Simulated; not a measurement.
# Charge state +2 of V_P in BP (F-43m)

Wanted: the geometry of V_P at charge +2 in BP (F-43m), and the states that it brings. We take a cell of 36 host atoms with 1 P taken out.

Main program and level: unnamed code; plane-wave PAW DFT, r2SCAN; relaxation and single points of a defect supercell at fixed charge in a uniform background.

### Step 1. The starting structure

The cell holds 35 atoms: 18 B and 17 P. Cell: a = 6.415 Å, b = 9.623 Å, c = 9.623 Å, α = 60.0°, β = 60.0°, γ = 60.0°. It derives from BP (space group F-43m). Nearest the centre at fractional (0.375, 0.583, 0.583): B34 at 1.96 Å, B16 at 1.96 Å, B32 at 1.96 Å, B28 at 1.96 Å, P15 at 3.21 Å, P21 at 3.21 Å, P11 at 3.21 Å, P6 at 3.21 Å. The cell carries charge +2.

Screening for the image-charge correction: ε∞ = 9.31, ε0 = 9.42, computed on the host (DFPT, PBEsol, on the r2SCAN cell), and a cell off the functional's own equilibrium shifts the ionic part.

The cell's shortest repeat is 6.4 Å.

The run is spin-polarised, with the moment locked to 1 μB.

### Step 2. Geometry, r2SCAN

Random displacements of about 0.05 Å break the site symmetry at the start, so that the relaxation can reach a distorted minimum if there is one. Forces are taken at one point at (¼, ¼, ¼). The cell holds 2 electrons fewer than the neutral one, with a uniform background that keeps it neutral on the whole. The electron count is odd, so at least one spin is unpaired; this run locks the moment at 1 μB.

File qp2_M1.relax/input.yaml:

```yaml
crystal:
  lattice:
    - [0.0, 4.53637082, 4.53637082]
    - [6.80455623, 0.0, 6.80455623]
    - [6.80455623, 6.80455623, 0.0]
  atoms:
    - { symbol: B, position: [0.0, 0.0, 0.0] }
    - { symbol: P, position: [0.375, 0.25, 0.25] }
    - { symbol: B, position: [0.0, 0.0, 0.33333333] }
    - { symbol: P, position: [0.375, 0.25, 0.58333333] }
    - { symbol: B, position: [0.0, 0.0, 0.66666667] }
    - { symbol: P, position: [0.375, 0.25, 0.91666667] }
    - { symbol: B, position: [0.0, 0.33333333, 0.0] }
    - { symbol: P, position: [0.375, 0.58333333, 0.25] }
    - { symbol: B, position: [0.0, 0.33333333, 0.33333333] }
    - { symbol: B, position: [0.0, 0.33333333, 0.66666667] }
    - { symbol: P, position: [0.375, 0.58333333, 0.91666667] }
    - { symbol: B, position: [0.0, 0.66666667, 0.0] }
    - { symbol: P, position: [0.375, 0.91666667, 0.25] }
    - { symbol: B, position: [0.0, 0.66666667, 0.33333333] }
    - { symbol: P, position: [0.375, 0.91666667, 0.58333333] }
    - { symbol: B, position: [0.0, 0.66666667, 0.66666667] }
    - { symbol: P, position: [0.375, 0.91666667, 0.91666667] }
    - { symbol: B, position: [0.5, 0.0, 0.0] }
    - { symbol: P, position: [0.875, 0.25, 0.25] }
    - { symbol: B, position: [0.5, 0.0, 0.33333333] }
    - { symbol: P, position: [0.875, 0.25, 0.58333333] }
    - { symbol: B, position: [0.5, 0.0, 0.66666667] }
    - { symbol: P, position: [0.875, 0.25, 0.91666667] }
    - { symbol: B, position: [0.5, 0.33333333, 0.0] }
    - { symbol: P, position: [0.875, 0.58333333, 0.25] }
    - { symbol: B, position: [0.5, 0.33333333, 0.33333333] }
    - { symbol: P, position: [0.875, 0.58333333, 0.58333333] }
    - { symbol: B, position: [0.5, 0.33333333, 0.66666667] }
    - { symbol: P, position: [0.875, 0.58333333, 0.91666667] }
    - { symbol: B, position: [0.5, 0.66666667, 0.0] }
    - { symbol: P, position: [0.875, 0.91666667, 0.25] }
    - { symbol: B, position: [0.5, 0.66666667, 0.33333333] }
    - { symbol: P, position: [0.875, 0.91666667, 0.58333333] }
    - { symbol: B, position: [0.5, 0.66666667, 0.66666667] }
    - { symbol: P, position: [0.875, 0.91666667, 0.91666667] }
  host:
    repeats: [2, 3, 3]
    atoms:
      - { symbol: B, position: [0.0, 0.0, 0.0] }
      - { symbol: P, position: [0.75, 0.75, 0.75] }
total_charge: 2
basis:
  ecutwfc: 500
  xc_grid: 2
hamiltonian:
  xc: r2scan
  pseudopotentials: { kind: paw, paw: { folder: soft_1 } }
kpoints:
  mp_grid: { grid: [1, 1, 1], shift: [0.25, 0.25, 0.25] }
magnetization:
  spin_polarized: true
  initial_magnetization: 1
  spin_locking: { lock_magnetization: hard }
scf:
  occupations: { method: fixed }
  max_iter: 80
output:
  forces: true
  charged_corrections:
    epsilon: 9.31
    static_epsilon: 9.42
    defect_position: [0.375, 0.583333, 0.583333]
relax:
  f_tol: 0.02
  max_steps: 80
  random_displacement: { amplitude: 0.05, seed: 7987 }
checkpoint:
  write: "../qp2_M1.relax.run"
  compress: false
  write_wavefunctions: true
  write_every: 100000
```

The run is started by

```console
$ dft run input.yaml --threads 4 --pin off --max-ram 7536MiB --backend cpu --events-out ev --progress --plain --runs-dir out
```

Numbers of over 12 decimals in the logs are rounded to 6 here.

The program printed:

```text
[... repeated set-up lines and file paths are left out, and long positions are rounded to six places ...]
Warning: This run holds its total moment fixed (magnetization.spin_locking.lock_magnetization: hard) and mixes its density by anderson or broyden (scf.mixing.algorithm, typed or taken by auto). [...]
Engine: dft, x86_64-unknown-linux-gnu
Pseudopotentials: kind: paw
Pseudopotential: B, paw, valence charge 3, recommended cutoff 500 eV (meta_gga), soft_1/B.paw
Pseudopotential: P, paw, valence charge 5, recommended cutoff 500 eV (meta_gga), soft_1/P.paw
Functional definition: r2SCAN
  parameter k0 = 0.174
  parameter k1 = 0.065
  parameter a1 = 4.9479
  exchange = r2scan_x(k0 = k0, k1 = k1, a1 = a1)
  correlation = r2scan_c
Crystal: 35 atoms, lattice volume = 420.086 Å³
Basis set: ecut = 500 eV, 10687 PW (Γ), exchange–correlation on 96×144×144 points (8 copies of the dense FFT grid, shifted against one another)
Bands: 104, of which v1, the nominal top of the filled ones, is band 69 counted from 1 (68 counted from 0)
Symmetry: 1 space group operations
k-points: 1
Non-local potential: B, projectors of the file, l = 0: 2, l = 1: 2, l = 2: 1
Non-local potential: P, projectors of the file, l = 0: 2, l = 1: 2, l = 2: 1
PAW form: soft (Blöchl's): semilocal exchange-correlation on the pseudo side does not see the compensation charge
PAW frozen core: B, regenerated for the run's functional (the file was generated under x = pbe(κ = 0.804, μ = 0.219515), c = pbe(β = 0.066725))
PAW frozen core: P, regenerated for the run's functional (the file was generated under x = pbe(κ = 0.804, μ = 0.219515), c = pbe(β = 0.066725))
PAW one-centre angular grid: B, 302 points (default); XC on 223 of its mesh's 2233 points in the sphere
PAW one-centre angular grid: P, 302 points (default); XC on 160 Gauss nodes
Initial density: superposition of atomic densities (chi_scale 0.1, normalization cell)
Starting moments: Σ|m| = 1 μB on 35 of 35 sites
Initial wavefunctions: pseudopotential atomic-orbital guess
Functional: x = r2scan, c = r2scan; τ floored in thin density (d = 2e-4 eV/Å³)
SCF iter   1: F=—  HF=-15757.904005 eV  |F-HF|=—  |Δ(HF+E_count)|=         —  Δρ=4.18e-2 (↑4.18e-2 ↓4.05e-2)  dr2=3.05e1  dr2_τ=7.98e-1  dr2_m=1.54e-2  M=1.000 μB ∫|m|=1.003 μB  β_m=1.20  ethr=3.10e-3  ⟨swp⟩=5.5  Hψ=825  notcnv=0  defer=64
preconditioner: auto → Resta (q_TF=auto, 2.264 Å⁻¹)  ε∞=4.5  [insulator: Δε(μ)=0.166 eV  Ē_g=11.332 eV  n_scr=82 (ndim 8)  ℏωp=21.2 eV  f_vac=0.000  ε∞_Penn≈4.5]
spin=Collinear: Resta preconditioning applied to the charge; magnetization (m = ρ↑ − ρ↓) channel mixes plain (no charge-response kernel on spin).
SCF iter   2: F=—  HF=-15753.855349 eV  |F-HF|=—  |Δ(HF+E_count)|=    4.05e0  Δρ=2.88e-2 (↑2.88e-2 ↓2.85e-2)  dr2=1.39e1  dr2_τ=2.91e-2  dr2_m=6.18e-4  M=1.000 μB ∫|m|=1.137 μB  β_m=1.20  ethr=3.10e-3  ⟨swp⟩=2.0  Hψ=329  notcnv=0  defer=65  κ⁻¹=1.0e0(r=1)
SCF iter   3: F=—  HF=-15751.877690 eV  |F-HF|=—  |Δ(HF+E_count)|=    1.98e0  Δρ=1.00e-2 (↑9.66e-3 ↓1.00e-2)  dr2=1.51e0  dr2_τ=5.46e-3  dr2_m=1.02e-3  M=1.000 μB ∫|m|=1.237 μB  β_m=1.20  ethr=3.10e-3  ⟨swp⟩=3.0  Hψ=294  notcnv=0  defer=65  κ⁻¹=5.8e-2(r=2)
SCF iter   4: F=—  HF=-15751.826185 eV  |F-HF|=—  |Δ(HF+E_count)|=   5.15e-2  Δρ=4.73e-3 (↑4.70e-3 ↓4.73e-3)  dr2=4.10e-1  dr2_τ=1.01e-3  dr2_m=5.01e-5  M=1.000 μB ∫|m|=1.201 μB  β_m=1.20  ethr=1.10e-3  ⟨swp⟩=2.5  Hψ=274  notcnv=0  defer=67  κ⁻¹=7.5e-3(r=3)
SCF iter   5: F=—  HF=-15751.811418 eV  |F-HF|=—  |Δ(HF+E_count)|=   1.48e-2  Δρ=1.11e-3 (↑9.47e-4 ↓1.11e-3)  dr2=1.45e-2  dr2_τ=2.58e-4  dr2_m=2.39e-4  M=1.000 μB ∫|m|=1.184 μB  β_m=1.20  ethr=2.99e-4  ⟨swp⟩=2.0  Hψ=246  notcnv=0  defer=67  κ⁻¹=1.8e-4(r=4)
SCF iter   6: F=—  HF=-15751.816014 eV  |F-HF|=—  |Δ(HF+E_count)|=   4.60e-3  Δρ=6.97e-4 (↑6.97e-4 ↓6.60e-4)  dr2=5.20e-3  dr2_τ=7.23e-5  dr2_m=1.08e-5  M=1.000 μB ∫|m|=1.207 μB  β_m=1.20  ethr=1.06e-5  ⟨swp⟩=3.5  Hψ=291  notcnv=0  defer=67  κ⁻¹=1.3e-4(r=5)
SCF iter   7: F=—  HF=-15751.818456 eV  |F-HF|=—  |Δ(HF+E_count)|=   2.44e-3  Δρ=3.03e-4 (↑3.03e-4 ↓2.84e-4)  dr2=8.41e-4  dr2_τ=1.61e-5  dr2_m=1.17e-5  M=1.000 μB ∫|m|=1.208 μB  β_m=1.20  ethr=3.79e-6  ⟨swp⟩=3.0  Hψ=349  notcnv=0  defer=67  κ⁻¹=2.2e-5(r=6)
SCF iter   8: F=—  HF=-15751.818991 eV  |F-HF|=—  |Δ(HF+E_count)|=   5.35e-4  Δρ=1.33e-4 (↑1.30e-4 ↓1.33e-4)  dr2=1.75e-4  dr2_τ=1.93e-6  dr2_m=1.19e-6  M=1.000 μB ∫|m|=1.203 μB  β_m=1.20  ethr=6.14e-7  ⟨swp⟩=2.5  Hψ=258  notcnv=0  defer=67  κ⁻¹=7.5e-6(r=7)
SCF iter   9: F=—  HF=-15751.819104 eV  |F-HF|=—  |Δ(HF+E_count)|=   1.13e-4  Δρ=2.71e-5 (↑2.41e-5 ↓2.71e-5)  dr2=1.06e-5  dr2_τ=1.65e-7  dr2_m=3.49e-7  M=1.000 μB ∫|m|=1.203 μB  β_m=1.20  ethr=1.28e-7  ⟨swp⟩=2.5  Hψ=268  notcnv=0  defer=67  κ⁻¹=7.3e-7(r=8)
SCF iter  10: F=—  HF=-15751.819105 eV  |F-HF|=—  |Δ(HF+E_count)|=   1.24e-6  Δρ=1.42e-5 (↑1.42e-5 ↓1.36e-5)  dr2=2.84e-6  dr2_τ=6.60e-8  dr2_m=3.26e-8  M=1.000 μB ∫|m|=1.204 μB  β_m=1.20  ethr=7.30e-9  ⟨swp⟩=4.0  Hψ=564  notcnv=0  κ⁻¹=1.7e-7(r=8)
SCF iter  11: F=—  HF=-15751.819105 eV  |F-HF|=—  |Δ(HF+E_count)|=   3.31e-7  Δρ=5.99e-6 (↑5.93e-6 ↓5.99e-6)  dr2=4.49e-7  dr2_τ=1.61e-8  dr2_m=1.64e-8  M=1.000 μB ∫|m|=1.203 μB  β_m=1.20  ethr=2.07e-9  ⟨swp⟩=3.5  Hψ=498  notcnv=0  κ⁻¹=3.9e-7(r=8)
SCF iter  12: F=-15751.819105 eV  HF=-15751.819105 eV  |F-HF|=3.20e-8  |Δ(HF+E_count)|=   7.91e-8  Δρ=2.61e-6 (↑2.61e-6 ↓2.53e-6)  dr2=9.63e-8  dr2_τ=2.06e-9  dr2_m=2.35e-9  M=1.000 μB ∫|m|=1.203 μB  ethr=3.28e-10  ⟨swp⟩=3.0  Hψ=390  notcnv=0
SCF 1 converged in 12 iterations: F = -15751.819105 eV  dr2 = 9.63e-8
  greatest PAW one-centre occupation: 0.765 electrons in one spin orbital (limit 2), on the P atom at site 10 (counted from 0), in its partial waves of l = 0
relax step   1: F+E_penalty+E_count = -15751.81910493 eV  Δ(F+E_penalty+E_count) = +0.000e0 eV  max|allowed force component| = 2.222e0 eV/Å  Δτ_max = 0.0000 Å  (12 SCF iters, dr2 threshold 1.00e-5 eV, accepted)
[... the SCF cycles and remarks between the steps are left out from here to the last step ...]
relax step   2: F+E_penalty+E_count = -15752.71301535 eV  Δ(F+E_penalty+E_count) = -8.939e-1 eV  max|allowed force component| = 1.091e0 eV/Å  Δτ_max = 0.1285 Å  (8 SCF iters, dr2 threshold 1.00e-4 eV, accepted)
relax step   3: F+E_penalty+E_count = -15752.96778969 eV  Δ(F+E_penalty+E_count) = -2.548e-1 eV  max|allowed force component| = 1.465e-1 eV/Å  Δτ_max = 0.0761 Å  (8 SCF iters, dr2 threshold 7.44e-5 eV, accepted)
[...]
iter 1 solved again at ethr=1.77e-12 eV; its pass at ethr=3.10e-3 eV (dr2=2.42e-9 eV) is discarded
SCF iter   1: F=—  HF=-15752.978725 eV  |F-HF|=—  |Δ(HF+E_count)|=         —  Δρ=3.34e-7 (↑3.34e-7 ↓3.25e-7)  dr2=2.42e-9  dr2_τ=1.04e-11  dr2_m=2.13e-11  M=1.000 μB ∫|m|=1.230 μB  β_m=1.20  ethr=1.77e-12  ⟨swp⟩=2.0  Hψ=708  notcnv=0
SCF iter   2: F=-15752.978725 eV  HF=-15752.978725 eV  |F-HF|=7.57e-10  |Δ(HF+E_count)|=  5.89e-10  Δρ=2.49e-7 (↑2.49e-7 ↓2.48e-7)  dr2=1.42e-9  dr2_τ=2.79e-12  dr2_m=1.46e-12  M=1.000 μB ∫|m|=1.230 μB  ethr=1.77e-12  ⟨swp⟩=2.0  Hψ=309  notcnv=0
SCF 7 converged in 2 iterations: F = -15752.978725 eV  dr2 = 1.42e-9
NSCF: frozen V_eff on 1 k-points
the band table was solved once a step of the walk had ended and its energy, with any forces and stress, was formed, with the checks that follow a solve (872 applications of the Hamiltonian). They found nothing against the state; [...]
SCF converged after 2 iterations
Stability not checked: this state was not tested for a lower state beside it, because the mixer in use, unlike msr1, does not test its closes by its own steps (another_mixer; see scf.mixing.algorithm and scf.lower_state_search)
Magnetization: 1.0000 μB (69.0000 up, 68.0000 down)
Absolute magnetization: 1.2348 μB (∫|ρ↑−ρ↓|, with the PAW one-centre terms)
Spin contamination: 0.0041 ħ² per cell (⟨S²⟩ above its minimum at these occupations)
Per-site moments (μB) at R_I (Å): [(0.039056, 0.804964), (0.016350, 0.807890), (0.015029, 0.805366), [... 32 left out ...]
Free energy (F): -15752.978725 eV
Harris-Foulkes:  -15752.978725 eV  (|F-HF|=7.57e-10)
Internal energy: -15752.978725 eV  (E = F + TS)
E sigma→0 (E₀):  -15752.978725 eV
Fermi energy:    8.034887 (↑ 8.034887, ↓ 7.737857) eV
--- Per-component energies (eV) ---
  E_band       = 245.928851
  E_kinetic    = 2047.640650
  E_local      = -1291.167200  (includes V_loc(G=0)·N_el)
  E_nonlocal   = 666.626469
  E_hartree    = 383.605874
  E_xc         = -1728.683465
  E_vxc        = -1854.004051  (∫ρ·V_xc dr)
  E_paw        = -11053.399959  (= ΣΔE_a)
  E_vpaw       = -174.687224  (= ΣTr[D̂ρ^β])
  E_aug_tail   = 0.000005  (compensation charges beyond the density's cutoff)
  E_vtau       = 84.308669  (kinetic-family band-sum trace: ∫τ·v_τ [+ j·A + Jᵃ·Aᵃ] dr)
  E_ewald      = -4775.724820
  E_core_change = -1.876278  (= ΣΔE_core)
  E_smearing   = -0.000000  (= −TS)
  E_closure    = 0.000000  (closes the sum)
  E_deformation_potential = 31.334742  (in the stress; not in F)
  Σ components = -15752.978725   (vs F -15752.978725, Δ=0.00e0)
--- Forces (eV/Å), atoms counted from 1 ---
  atom   1  B      0.00073430     0.00174049     0.00076038
  atom   2  P      0.00245028    -0.00328334     0.00216300
  atom   3  B     -0.00132301    -0.00072364     0.00080663
  atom   4  P      0.00243526     0.00146712     0.00093725
  atom   5  B     -0.00007244    -0.00016940     0.00050887
  atom   6  P      0.00188234    -0.00249783    -0.00028845
  atom   7  B     -0.00018380     0.00178221    -0.00091320
  atom   8  P     -0.00154784    -0.00098481     0.00100029
  atom   9  B     -0.00133832     0.00082439    -0.00002354
  atom  10  B      0.00077152    -0.00109470     0.00148222
  atom  11  P     -0.00133710    -0.00074793     0.00080954
  atom  12  B     -0.00139399     0.00098443    -0.00171674
  atom  13  P      0.00132706     0.00197649     0.00045733
  atom  14  B      0.00053130     0.00272169    -0.00229642
  atom  15  P     -0.00211002     0.00131088    -0.00250694
  atom  16  B     -0.00133386     0.00262092     0.00249613
  atom  17  P     -0.00064504    -0.00138553     0.00099509
  atom  18  B      0.00000582    -0.00046660    -0.00070627
  atom  19  P      0.00039433     0.00028017     0.00095674
  atom  20  B     -0.00033261     0.00114279    -0.00116739
  atom  21  P      0.00245655    -0.00280515     0.00004348
  atom  22  B      0.00043455    -0.00179645     0.00251217
  atom  23  P      0.00037679    -0.00086783     0.00096997
  atom  24  B     -0.00008183     0.00159482    -0.00022610
  atom  25  P      0.00423753    -0.00025615    -0.00009708
  atom  26  B     -0.00172105     0.00007054    -0.00045413
  atom  27  P     -0.00259153    -0.00259404    -0.00330539
  atom  28  B     -0.00151544    -0.00147827     0.00118692
  atom  29  P     -0.00039946     0.00038373     0.00058608
  atom  30  B      0.00177738     0.00247935    -0.00389581
  atom  31  P     -0.00037531    -0.00216815    -0.00081095
  atom  32  B     -0.00243411     0.00132626    -0.00001081
  atom  33  P      0.00001981    -0.00034209     0.00004827
  atom  34  B     -0.00094879     0.00135389     0.00120810
  atom  35  P      0.00023548     0.00180325    -0.00101701
  max |Σ_I F_I| component: 2.20e-3 eV/Å
--- Charged-cell corrections in eV (Makov–Payne, q = +2.000 e, ε = 9.420) ---
  F (periodic)     = -15752.978725  (uncorrected; the corrections below are reported, never added to it)
  E_corr1          = +1.144755  (monopole, q²α_M/2εL)
  F Makov-Payne    = -15751.833970  (F + E_corr1; no measured alignment; for a localised charge, not one spread in a band: unchecked)
  no potential alignment in this run, which stands beside a crystal: run the host's input off dft write-host-input, and read the two finished runs by dft place-levels (neither reads a slab, a wire or a sheet, whose cell leaves a vacuum)
--- Band table (eV) ---
  k-point 0 ↑: bands = ["-7.2919", "-5.7542", "-5.5447", "-5.4327", [... 96 left out ...] "14.3883", "14.5411", "14.7901", "14.8273"]
  k-point 0 ↓: bands = ["-7.2558", "-5.7198", "-5.5048", "-5.3940", [... 96 left out ...] "14.4262", "14.5975", "14.8353", "14.8556"]
--- Relaxed structure (6 steps of the walk, 6 accepted, 0 SCFs on fresh bases) ---
  F+E_penalty+E_count = -15752.97872488 eV   max|allowed force component| = 4.284e-3 eV/Å
  atoms:
    - { symbol: B, position: [0.001017, -0.000665, -0.002759] }
    - { symbol: P, position: [0.371172, 0.252557, 0.250496] }
    - { symbol: B, position: [-0.002557, 0.002035, 0.331605] }
    - { symbol: P, position: [0.373158, 0.255056, 0.581471] }
    - { symbol: B, position: [-0.002783, 0.001014, 0.666272] }
    - { symbol: P, position: [0.370269, 0.253708, 0.916402] }
    - { symbol: B, position: [-0.002539, 0.333685, -7.342353393288703e-5] }
    - { symbol: P, position: [0.373132, 0.583562, 0.253010] }
    - { symbol: B, position: [-0.003063, 0.334884, 0.332784] }
    - { symbol: B, position: [-0.000761, 0.331578, 0.666348] }
    - { symbol: P, position: [0.370635, 0.582850, 0.917147] }
    - { symbol: B, position: [-0.002799, 0.668391, -0.001084] }
    - { symbol: P, position: [0.370239, 0.918486, 0.251636] }
    - { symbol: B, position: [-0.000782, 0.668465, 0.329477] }
    - { symbol: P, position: [0.370647, 0.919244, 0.580748] }
    - { symbol: B, position: [-0.035173, 0.673861, 0.671777] }
    - { symbol: P, position: [0.374646, 0.917525, 0.915467] }
    - { symbol: B, position: [0.498918, 0.001024, -0.001059] }
    - { symbol: P, position: [0.873135, 0.251438, 0.249348] }
    - { symbol: B, position: [0.499367, 0.001718, 0.331258] }
    - { symbol: P, position: [0.870734, 0.253729, 0.582242] }
    - { symbol: B, position: [0.502364, -0.001185, 0.665783] }
    - { symbol: P, position: [0.872151, 0.251167, 0.917490] }
    - { symbol: B, position: [0.499356, 0.333366, -0.000386] }
    - { symbol: P, position: [0.870714, 0.584328, 0.251645] }
    - { symbol: B, position: [0.500269, 0.334162, 0.332070] }
    - { symbol: P, position: [0.880261, 0.581128, 0.579028] }
    - { symbol: B, position: [0.504607, 0.315587, 0.674147] }
    - { symbol: P, position: [0.878347, 0.582144, 0.915057] }
    - { symbol: B, position: [0.502386, 0.667856, -0.003265] }
    - { symbol: P, position: [0.872159, 0.919581, 0.249089] }
    - { symbol: B, position: [0.504563, 0.676223, 0.313561] }
    - { symbol: P, position: [0.878345, 0.917138, 0.580063] }
    - { symbol: B, position: [0.511699, 0.675432, 0.673336] }
    - { symbol: P, position: [0.873839, 0.917562, 0.915447] }
```

It took 43 s on 4 threads of AMD EPYC 7B13 (Zen 3), shared host; peak memory 1.1 GiB; 2.7 min of CPU time.

Relaxation path:

```csv
step,energy less that of the first step (eV),largest force component (eV/Å)
1,0.0000,2.2219
2,-0.8939,1.0909
3,-1.1487,0.1465
4,-1.1579,0.0511
5,-1.1595,0.0214
6,-1.1596,0.0043
```

The atoms that moved most (Å, from the sites as typed, ahead of the random displacement, the mean shift of all atoms taken out):

```csv
atom,dx,dy,dz,length
B34,0.103,0.112,0.112,0.189
B16,0.082,-0.111,-0.111,0.177
B28,-0.072,0.085,-0.101,0.150
B32,-0.072,-0.100,0.085,0.150
P27,-0.046,0.008,0.008,0.048
P8,0.020,0.025,-0.008,0.033
P4,0.020,-0.008,0.025,0.033
P29,-0.021,0.018,0.006,0.028
```

Final coordinates:

```xyz
35
Lattice="0.0000 4.5364 4.5364 6.8046 0.0000 6.8046 6.8046 6.8046 0.0000" Properties=species:S:1:pos:R:3 pbc="T T T"
B    -0.0233   -0.0142    0.0001
P     3.4231    3.3883    3.4023
B     2.2703    2.2448    0.0022
P     5.6922    5.6494    3.4283
B     4.5406    4.5211   -0.0057
P     7.9621    7.9154    3.4060
B     2.2701   -0.0120    2.2591
P     5.6925    3.4143    5.6635
B     4.5432    2.2506    2.2648
B     6.7904    4.5308    2.2528
P    10.2068    7.9221    5.6474
B     4.5407   -0.0201    4.5354
P     7.9622    3.3918    7.9294
B     6.7905    2.2384    4.5451
P    10.2068    5.6331    7.9364
B     9.1565    4.4116    4.4258
P    12.4727    7.9289    7.9429
B    -0.0002    2.2561    2.2702
P     3.4076    5.6576    5.6718
B     2.2658    4.5194    2.2770
P     5.6884    7.9119    5.6765
B     4.5223    6.8093    2.2708
P     7.9522   10.1995    5.6655
B     2.2658    2.2626    4.5337
P     5.6884    5.6622    7.9260
B     4.5334    4.5290    4.5432
P     7.8943    7.9332    7.9475
B     6.7347    6.8764    4.4365
P    10.1878   10.2111    7.9457
B     4.5222    2.2568    6.8235
P     7.9523    5.6514   10.2138
B     6.7350    4.4225    6.8903
P    10.1878    7.9316   10.2252
B     9.1778    6.9030    6.9173
P    12.4728   10.1933   10.2077
```

The largest force component ends at 0.0043 eV/Å, within the tolerance of 0.02 eV/Å. The energy fell by 1.16 eV, counted from the randomly displaced start.

The atoms nearest to the centre after the run:

```csv
atom,distance (Å)
B28,2.104
B32,2.120
B34,2.147
B16,2.149
P4,3.174
P21,3.176
P8,3.184
P25,3.186
P6,3.189
P29,3.189
P11,3.196
P33,3.199
P27,3.206
P15,3.206
P13,3.209
```

(Part 1 of 2 ends here.)

[Logs are printed without paths, hosts, clocks, repeated set-up lines and the standing remarks that a program may print on its own settings, such as how far it seeks lower states.]

[Hosts, paths, dates, database ids (printed as entryN), source tags and the programs' standing remarks are cut or masked in the printed files.]

[A defect's name tells the site on which it was built; relaxed atoms can leave that site.]

[For some hosts the program warned that the k-mesh of the response run may be too coarse for force constants and the static dielectric constant; such warnings are not shown here.]
